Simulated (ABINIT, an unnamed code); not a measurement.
# RbBr (Pm-3m): G0W0 on several meshes in ABINIT, part 2 of 2

Wanted: mesh dependence and cost of G0W0 for RbBr (Pm-3m).

ABINIT 10.8.3.22 (patched build); LDA and many-body steps on it, plane waves. Known limits of the many-body steps: not at the basis limit; no spin-orbit coupling; coarse k mesh.

So far. Step 4 (4×4×4): The gap on the mesh goes from 3.67 eV to 6.12 eV, a correction of +2.45 eV. Step 5 (Empty states on the mesh, 2×2×2 mesh, 58 bands): On this mesh the gap is 3.673 eV.

## (6) Screening, 2×2×2 mesh, 54 bands, screening to 114.3 eV

This step: RPA screening on LDA, plane waves, norm-conserving pseudopotentials.

File run.abi:

```
acell 3*1.0 Angstrom
rprim 
  4.126077300000 0.000000000000 0.000000000000
  0.000000000000 4.126077300000 0.000000000000
  0.000000000000 0.000000000000 4.126077300000
ntypat 2
znucl 37 35
natom 2
typat 1 2
xred 
  0.000000000000 0.000000000000 0.000000000000
  0.500000000000 0.500000000000 0.500000000000
pp_dirpath "pseudos"
pseudos "Rb.upf, Br.upf"
ecut 18
ngkpt 2 2 2
nshiftk 1
shiftk 0 0 0
kptopt 1
chksymbreak 0
istwfk *1
occopt 1
irdwfk 1
optdriver 3
nband 54
ecuteps 4.2
inclvkb 2
awtr 1
symchi 1
indata_prefix "in"
outdata_prefix "out"
tmpdata_prefix "tmp"
```

Command:

```console
abinit run.abi > log
```

Numbers of over 12 decimals in the logs are rounded to 6 here.

What it wrote:

```text
.Version 10.8.3.22 of ABINIT. v10.8.2 released Aug 2026.

 Symmetries : space group Pm -3 m (#221); Bravais cP (primitive cubic)
[... echo of the input left out ...]
== DATASET  1 ==================================================================
-   mpi_nproc: 1, omp_nthreads: -1 (-1 if OMP is not activated)

--- !DatasetInfo
iteration_state: {dtset: 1, }
dimensions: {natom: 2, nkpt: 4, mband: 54, nsppol: 1, nspinor: 1, nspden: 1, mpw: 1750, }
cutoff_energies: {ecut:  18.0, pawecutdg:  -1.0, }
electrons: {nelect:   1.60000000E+01, charge:   0.00000000E+00, occopt:   1.00000000E+00, tsmear:   1.00000000E-02, }

 SCREENING: Calculation of the susceptibility and dielectric matrices

 Based on a program developped by R.W. Godby, V. Olevano, G. Onida, and L. Reining.
 Incorporated in ABINIT by V. Olevano, G.-M. Rignanese, and M. Torrent.
.Using double precision arithmetic ; gwpc =  8

[... cell and pseudopotentials left out ...]
--------------------------------------------------------------------------------

 ==== K-mesh for the wavefunctions ====
 Number of points in the irreducible wedge :     4
[... list of points left out ...]
 Together with 48 symmetry operations and time-reversal symmetry
 yields     8 points in the full Brillouin Zone.

 ==== Q-mesh for the screening function ====
 Number of points in the irreducible wedge :     4
[... list of points left out ...]
 Together with 48 symmetry operations and time-reversal symmetry
 yields     8 points in the full Brillouin Zone.

 setmesh: FFT mesh size selected  =    24x   24x   24
          total number of points  =        13824

 vcoul_init : cutoff-mode = AUXILIARY_FUNCTION
 q-points for optical limit:   1
     1)      0.000010    0.000020    0.000030

- screening: taking advantage of time-reversal symmetry
- Maximum band index for partially occupied states nbvw = 8
- Remaining bands to be divided among processors   nbcw = 46
- Number of bands treated by each node ~46

 Number of electrons calculated from density =   16.0000; Expected =   16.0000
 average of density, n =  0.033753
 r_s =    1.9196
 omega_plasma =   17.7219 [eV]

 calculating chi0 at frequencies [eV] :
  1    0.000000E+00    0.000000E+00
  2    0.000000E+00    1.772194E+01

--------------------------------------------------------------------------------
  q-point number  1        q = ( 0.000000, 0.000000, 0.000000) [r.l.u.]
--------------------------------------------------------------------------------
[... chi0 elements left out ...]
 For q-point:  0.000010 0.000020 0.000030
  dielectric constant =   3.6078
  dielectric constant without local fields =   4.2263

  Average fulfillment of the sum rule on Im[epsilon] for q-point    1 :     68.17  [%]
[... wings left out ...]
  q-point number  2        q = ( 0.500000, 0.000000, 0.000000) [r.l.u.]
--------------------------------------------------------------------------------
[... chi0 elements left out ...]
  Average fulfillment of the sum rule on Im[epsilon] for q-point    2 :     79.62  [%]

 [... 2 further q-points ...]
```

Numbers from this step:

| Property | Result |
| --- | --- |
| ε∞ with local fields, on this mesh, along the program's q direction | 3.608 |
| the same without local fields | 4.226 |
| plasma frequency | 17.72 eV |
| plane waves in the screening matrix | 179 |

## (7) 2×2×2

This step: G0W0 on LDA, plane waves, norm-conserving pseudopotentials.

Changes to run.abi since step 6:

```diff
@@ -23,8 +23,17 @@
 irdwfk 1
-optdriver 3
+optdriver 4
 nband 54
+gwcalctyp 0
+ecutsigx 18
+symsigma 1
+nkptgw 2
+kptgw 
+  0.5000000000 0.5000000000 0.0000000000
+  0.0000000000 0.0000000000 0.0000000000
+bdgw 
+  6 10
+  6 11
 ecuteps 4.2
-inclvkb 2
-awtr 1
-symchi 1
+irdscr 1
+ppmodel 1
 indata_prefix "in"
```

Command:

```console
abinit run.abi > log
```

What it wrote:

```text
.Version 10.8.3.22 of ABINIT. v10.8.2 released Aug 2026.

 Symmetries : space group Pm -3 m (#221); Bravais cP (primitive cubic)
[... echo of the input left out ...]
== DATASET  1 ==================================================================
-   mpi_nproc: 1, omp_nthreads: -1 (-1 if OMP is not activated)

--- !DatasetInfo
iteration_state: {dtset: 1, }
dimensions: {natom: 2, nkpt: 4, mband: 54, nsppol: 1, nspinor: 1, nspden: 1, mpw: 1750, }
cutoff_energies: {ecut:  18.0, pawecutdg:  -1.0, }
electrons: {nelect:   1.60000000E+01, charge:   0.00000000E+00, occopt:   1.00000000E+00, tsmear:   1.00000000E-02, }

 SIGMA: Calculation of the GW corrections

 Based on a program developped by R.W. Godby, V. Olevano, G. Onida, and L. Reining.
 Incorporated in ABINIT by V. Olevano, G.-M. Rignanese, and M. Torrent.
.Using double precision arithmetic ; gwpc =  8

[... cell and pseudopotentials left out ...]
--------------------------------------------------------------------------------

 ==== K-mesh for the wavefunctions ====
 Number of points in the irreducible wedge :     4
[... list of points left out ...]
 Together with 48 symmetry operations and time-reversal symmetry
 yields     8 points in the full Brillouin Zone.

 ==== Q-mesh for screening function ====
 Number of points in the irreducible wedge :     4
[... list of points left out ...]
 Together with 48 symmetry operations and time-reversal symmetry
 yields     8 points in the full Brillouin Zone.

 vcoul_init : cutoff-mode = AUXILIARY_FUNCTION
 q-points for optical limit:   1
     1)      0.000010    0.000020    0.000030
 setmesh: FFT mesh size selected  =    30x   30x   30
          total number of points  =        27000

 Number of electrons calculated from density =   16.0000; Expected =   16.0000
[...]
number of omega for Sigma on real axis              0
 max omega for Sigma on real axis  [eV]           0.00
 zcut for avoiding poles [eV]                     0.10

 EPSILON^-1 parameters (SCR file):
 dimension of the eps^-1 matrix on file            179
 dimension of the eps^-1 matrix used               179
 number of plane-waves for wavefunctions          1743
 number of bands                                    54
 number of q-points in IBZ                           4
 number of frequencies                               2
 number of real frequencies                          1
 number of imag frequencies                          1

 matrix elements of self-energy operator (all in [eV])

 Perturbative Calculation

--- !SelfEnergy_ee
iteration_state: {dtset: 1, }
kpoint     : [   0.500,    0.500,    0.000, ]
spin       : 1
KS_gap     :    4.993
QP_gap     :    7.325
Delta_QP_KS:    2.331
data: !SigmaeeData |
     Band     E0 <VxcDFT>   SigX SigC(E0)      Z dSigC/dE  Sig(E)    E-E0       E
        6  -1.140 -12.034 -15.795   2.387   0.806  -0.241 -13.141  -1.107  -2.247
        7  -1.140 -12.034 -15.795   2.387   0.806  -0.241 -13.141  -1.107  -2.247
        8  -0.062 -12.790 -16.530   2.467   0.807  -0.239 -13.818  -1.028  -1.090
[...]
--- !SelfEnergy_ee
iteration_state: {dtset: 1, }
kpoint     : [   0.000,    0.000,    0.000, ]
spin       : 1
KS_gap     :    3.832
QP_gap     :    6.127
Delta_QP_KS:    2.296
data: !SigmaeeData |
     Band     E0 <VxcDFT>   SigX SigC(E0)      Z dSigC/dE  Sig(E)    E-E0       E
[...]
10   5.256  -7.751  -3.104  -3.030   0.849  -0.178  -6.379   1.372   6.629
       11   5.256  -7.751  -3.104  -3.030   0.849  -0.178  -6.379   1.372   6.629

== END DATASET(S) ==============================================================
================================================================================

 -outvars: echo values of variables after computation  --------
           etotal      0.0000000000E+00
            nband          54
             nkpt           4
          spgroup         221
 [... the other variables as echoed above ...]

 Calculation completed.
```

Numbers from this step:

```
G0W0 gap on the points computed              : 5.96 eV
starting gap on the mesh                     : 3.673 eV
k of the valence top                         : 0.5, 0.5, 0
k of the conduction bottom                   : 0, 0, 0
Z at the valence top                         : 0.807
Z at the conduction bottom                   : 0.848
least direct G0W0 gap on the computed points : 6.128 eV
```

Against G0W0 in ABINIT (4×4×4 mesh, 54 bands, screening to 114.3 eV, Godby-Needs plasmon pole), the gap moves by −0.162 eV.

## (8) Side by side

| run | mesh | bands | screening cutoff (eV) | DFT gap (eV) | gap on the mesh (eV) | direct (eV) | ε∞ used |
| --- | --- | --- | --- | --- | --- | --- | --- |
| 4×4×4 | 4×4×4 | 54 | 114.3 | 3.673 | 6.122 | 6.298 | 2.85 |
| 2×2×2 | 2×2×2 | 54 | 114.3 | 3.673 | 5.960 | 6.128 | 3.61 |

## (9) What came out

* 4×4×4: 6.122 eV
* 2×2×2: 5.960 eV
* known limits: not at the basis limit; no spin-orbit coupling; coarse k mesh

What this shows: 2×2×2: −0.162 eV against 4×4×4. Bands and cutoff are finite, so the gap is not at the basis limit. The miss can reach some tenths of an eV and take either sign; the mesh is an error of its own. In the G0W0 runs levels were corrected at 2 k points alone, so a gap called «on the mesh» is the least over those, and an edge elsewhere would be missed. The 4×4×4 mesh is coarse for this cell, which bears on the long-range parts of exchange and screening. The many-body steps are scalar-relativistic: spin-orbit coupling is not in them.

[Paths, hosts, dates, memory and timing lines, banners, echoed tables and standing remarks are left out of the program output.]

[Logs are printed without paths, hosts, clocks, repeated set-up lines and the standing remarks that a program may print on its own settings, such as how far it seeks lower states.]

[Runs of the session that timed out or met a known fault of the program may be left out.]

[Hosts, paths, dates, database ids (printed as entryN), source tags and the programs' standing remarks are cut or masked in the printed files.]

[G0W0 gaps are taken among the corrected bands and points alone; a level outside them can change the order at an edge.]

[Where the unnamed code stands beside ABINIT at settings called matched, ABINIT's density can come from a denser mesh and the files from another edition; pairs whose starting gaps differed by over 0.03 eV were left out, so agreement reads better than it is.]
